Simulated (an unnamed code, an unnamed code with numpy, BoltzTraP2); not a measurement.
# HBr: deformation potentials from strained cells, part 2 of 2

What does a small strain do to the gap and valleys of HBr? The cell was relaxed beforehand at this level; its volume lies 33.1 % over that of the starting entry.

unnamed code; DFT PBE, scalar-relativistic, plane waves, PAW.

So far. Step 9 (Strained cell: along y, -0.5 %): The run ends at a pressure of 0.03 GPa.

The database entry behind the starting cell is an old determination (1933), so it need not match the best structure at ambient conditions.

**10. Strained cell: along z, +0.5 %**

A stretch along z gives the potentials and stresses for that axis.

The cell differs from the one that the last finished run ended in (a 6.119 → 6.149 Å, b 4.656 → 4.676 Å, c 4.627 → 4.647 Å).

The input, input.yaml:

```yaml
crystal:
  lattice:
    - [0.0, 4.3330057625, 4.3635580366]
    - [1.6801426278, 0.0, 4.3635580366]
    - [1.6801426278, 4.3330057625, 0.0]
  atoms:
    - { symbol: H, position: [0.0, 0.0, 0.0] }
    - { symbol: Br, position: [0.5, 0.5, 0.5] }
kpoints:
  mp_grid: { grid: [8, 8, 8] }
hamiltonian:
  xc: pbe
scf:
  occupations: { method: gaussian, width: 0.01 }
  n_extra_bands: 6
output:
  forces: true
  stress: true
  eigenvalues: true
  eigenstates:
    kpoints:
      - [0.0, 0.5, 0.5]
      - [-0.471034892, 0.32509998, -0.204567233]
      - [-0.471034892, -0.266467659, 0.203865128]
      - [-0.470332787, 0.32509998, -0.203865128]
      - [0.470332787, 0.266467659, -0.204567233]
  write_potential: true
  volumetric_format: npy
```

Command:

```
dft run input.yaml --threads 2 --pin off --max-ram 5120MiB --backend cpu --events-out ev --progress --plain --runs-dir out
```

Numbers of over 12 decimals in the logs are rounded to 6 here.

The program printed:

```text
[...]
Crystal: 2 atoms, lattice volume = 63.534 Å³
Basis set: ecut = 420 eV, 1265 PW (Γ), exchange–correlation on 90×64×64 points (8 copies of the dense FFT grid, shifted against one another)
Bands: 10, of which v1, the nominal top of the filled ones, is band 4 counted from 1 (3 counted from 0)
Symmetry: 8 space group operations
[...]
k-points: 95 of 512
[...]
Free energy (F): -2798.919677 eV
[...]
Internal energy: -2798.919677 eV  (E = F + TS)
E sigma→0 (E₀):  -2798.919677 eV
Fermi energy:    -2.024180 eV
[...]
--- Stress (GPa, compression-positive) ---
        0.078317       0.000000       0.000000
        0.000000       0.007345       0.000000
        0.000000       0.000000      -0.001710
  P = ⅓ Tr σ = 0.0280 GPa (0.280 kbar)
--- Band table (eV; the first three rows and the last of 95) ---
[...]
[key lines of the parts left out:]
SCF converged after 6 iterations
```

The job ended after 2.3 s (2 threads of Arm Neoverse V2, shared host; peak memory 0.36 GiB).

From the run's Fermi level; bands 1 to 4 are filled. Levels at the listed points:

| k1 | k2 | k3 | band 2 (eV) | band 3 (eV) | band 4 (eV) | band 5 (eV) | band 6 (eV) | band 7 (eV) |
| --- | --- | --- | --- | --- | --- | --- | --- | --- |
| 0 | 0.5 | 0.5 | -1.809 | -1.792 | -1.081 | 0.7601 | 6.84 | 10.7 |
| -0.471 | 0.3251 | -0.2046 | -7.303 | -1.015 | -0.7396 | 7.701 | 7.994 | 9.376 |
| -0.471 | -0.2665 | 0.2039 | -7.303 | -1.015 | -0.7396 | 7.701 | 7.994 | 9.376 |
| -0.4703 | 0.3251 | -0.2039 | -7.303 | -1.015 | -0.7396 | 7.701 | 7.994 | 9.376 |
| 0.4703 | 0.2665 | -0.2046 | -7.303 | -1.015 | -0.7396 | 7.701 | 7.994 | 9.376 |

The run ends at a pressure of 0.03 GPa.

**11. Strained cell: along z, -0.5 %**

The opposite sign, so that central differences cancel the even orders.

The cell differs from the one that the last finished run ended in (a 6.149 → 6.119 Å, b 4.676 → 4.635 Å, β 48.9 → 48.7°, γ 48.5 → 48.8°).

input.yaml, as its differences from that of step 10:

```diff
@@ -2,4 +2,4 @@
   lattice:
-    - [0.0, 4.3330057625, 4.3635580366]
-    - [1.6801426278, 0.0, 4.3635580366]
+    - [0.0, 4.3330057625, 4.3201395486]
+    - [1.6801426278, 0.0, 4.3201395486]
     - [1.6801426278, 4.3330057625, 0.0]
```

The program printed:

```text
[...]
Crystal: 2 atoms, lattice volume = 62.902 Å³
Basis set: ecut = 420 eV, 1253 PW (Γ), exchange–correlation on 90×64×64 points (8 copies of the dense FFT grid, shifted against one another)
Bands: 10, of which v1, the nominal top of the filled ones, is band 4 counted from 1 (3 counted from 0)
Symmetry: 8 space group operations
[...]
k-points: 95 of 512
[...]
Free energy (F): -2798.919651 eV
[...]
Internal energy: -2798.919651 eV  (E = F + TS)
E sigma→0 (E₀):  -2798.919651 eV
Fermi energy:    -1.975800 eV
[...]
--- Stress (GPa, compression-positive) ---
        0.080919       0.000000       0.000000
        0.000000       0.008428       0.000000
        0.000000       0.000000       0.012537
  P = ⅓ Tr σ = 0.0340 GPa (0.340 kbar)
--- Band table (eV; the first three rows and the last of 95) ---
[...]
[key lines of the parts left out:]
SCF converged after 6 iterations
```

Elapsed: 2.2 s, on 2 threads; peak memory 0.36 GiB.

From the run's Fermi level; bands 1 to 4 are filled. Levels at the listed points:

| k1 | k2 | k3 | band 2 (eV) | band 3 (eV) | band 4 (eV) | band 5 (eV) | band 6 (eV) | band 7 (eV) |
| --- | --- | --- | --- | --- | --- | --- | --- | --- |
| 0 | 0.5 | 0.5 | -1.812 | -1.804 | -1.083 | 0.7576 | 6.84 | 10.78 |
| -0.471 | 0.3251 | -0.2046 | -7.304 | -1.024 | -0.7397 | 7.727 | 7.989 | 9.405 |
| -0.471 | -0.2665 | 0.2039 | -7.304 | -1.024 | -0.7397 | 7.727 | 7.989 | 9.405 |
| -0.4703 | 0.3251 | -0.2039 | -7.304 | -1.024 | -0.7397 | 7.727 | 7.989 | 9.405 |
| 0.4703 | 0.2665 | -0.2046 | -7.304 | -1.024 | -0.7397 | 7.727 | 7.989 | 9.405 |

The run ends at a pressure of 0.03 GPa.

**12. Deformation potentials**

Levels of different cells share no zero. Differences between bands need none; single edges are taken against the potential at the nuclei.

This step: DFT PBE, scalar-relativistic, plane waves, PAW (unnamed code with numpy post-processing).

This step gave:

```
conduction volume potential             : -3.544 eV, from the electrostatic potential at the nuclei
valence volume potential                : -0.515 eV, from the electrostatic potential at the nuclei
longitudinal constants                  : 164.5, 1.5, 1.4 GPa, along x, y and z of the run's Cartesian frame, ions relaxed
modulus for uniform scaling (Voigt)     : 18.7 GPa
bulk modulus                            : 0.8 GPa
volume deformation potential of the gap : -3.029 eV, dE_gap/dlnV
```

Central differences at +-0.005; hydro per unit volume strain; mean over a degenerate set; potential at the nuclei: smooth potential under a Gaussian of 0.2 Å, mean over atoms; neither reference gives absolute potentials. Deformation, by row:

| strain | band | point | kx (Å⁻¹) | ky (Å⁻¹) | kz (Å⁻¹) | dE/d(strain), from the electrostatic potential at the nuclei (eV) | the same from the deepest semicore band (eV) | lowest branch less the mean (eV) | highest branch less the mean (eV) |
| --- | --- | --- | --- | --- | --- | --- | --- | --- | --- |
| hydro | conduction | T | 0 | -0.725 | -0.724 | -3.544 | - | - | - |
| hydro | valence | (0.47,0.27,-0.2) | -0.764 | -0.001 | -0.681 | -0.515 | - | - | - |
| xx | conduction | T | 0 | -0.725 | -0.724 | -11.1 | - | - | - |
| xx | valence | (0.47,0.27,-0.2) | -0.764 | -0.001 | -0.681 | -1.03 | - | - | - |
| yy | conduction | T | 0 | -0.725 | -0.724 | 0.244 | - | - | - |
| yy | valence | (0.47,0.27,-0.2) | -0.764 | -0.001 | -0.681 | -0.506 | - | - | - |
| zz | conduction | T | 0 | -0.725 | -0.724 | 0.239 | - | - | - |
| zz | valence | (0.47,0.27,-0.2) | -0.764 | -0.001 | -0.681 | 0 | - | - | - |

One per cent more volume, by uniform scaling, moves the gap of 1.52 eV by -30 meV.

**13. Outcome**

```yaml
conduction_volume_potential: -3.544 eV, from the electrostatic potential at the nuclei
valence_volume_potential: -0.515 eV, from the electrostatic potential at the nuclei
longitudinal_constants: 164.5, 1.5, 1.4 GPa, along x, y and z of the run's Cartesian frame, ions relaxed
modulus_for_uniform_scaling_voigt: 18.7 GPa
bulk_modulus: 0.8 GPa
volume_deformation_potential_of_the_gap: -3.029 eV, dE_gap/dlnV
```

In words: The gap changes by -3.03 eV per unit of uniform volume strain; no pressure coefficient is given, since the simple scheme used here fails for monoclinic and triclinic cells, for very soft cells and where levels near the edge can cross. Uniform shrinking of the cell opens the gap. Differences between bands need no reference. Shifts of a single edge depend on the reference, and the one used here is not absolute. Spin–orbit coupling is left out, which can shift and split bands of the heavier elements. A zone-centre mode is imaginary: this structure is unstable and would distort. The relaxation ended in space group I4/mmm.

[Launcher and loader lines and one remark on files are left out of these logs.]

[Logs are printed without paths, hosts, clocks, repeated set-up lines and the standing remarks that a program may print on its own settings, such as how far it seeks lower states.]

[Hosts, paths, dates, database ids (printed as entryN), source tags and the programs' standing remarks are cut or masked in the printed files.]
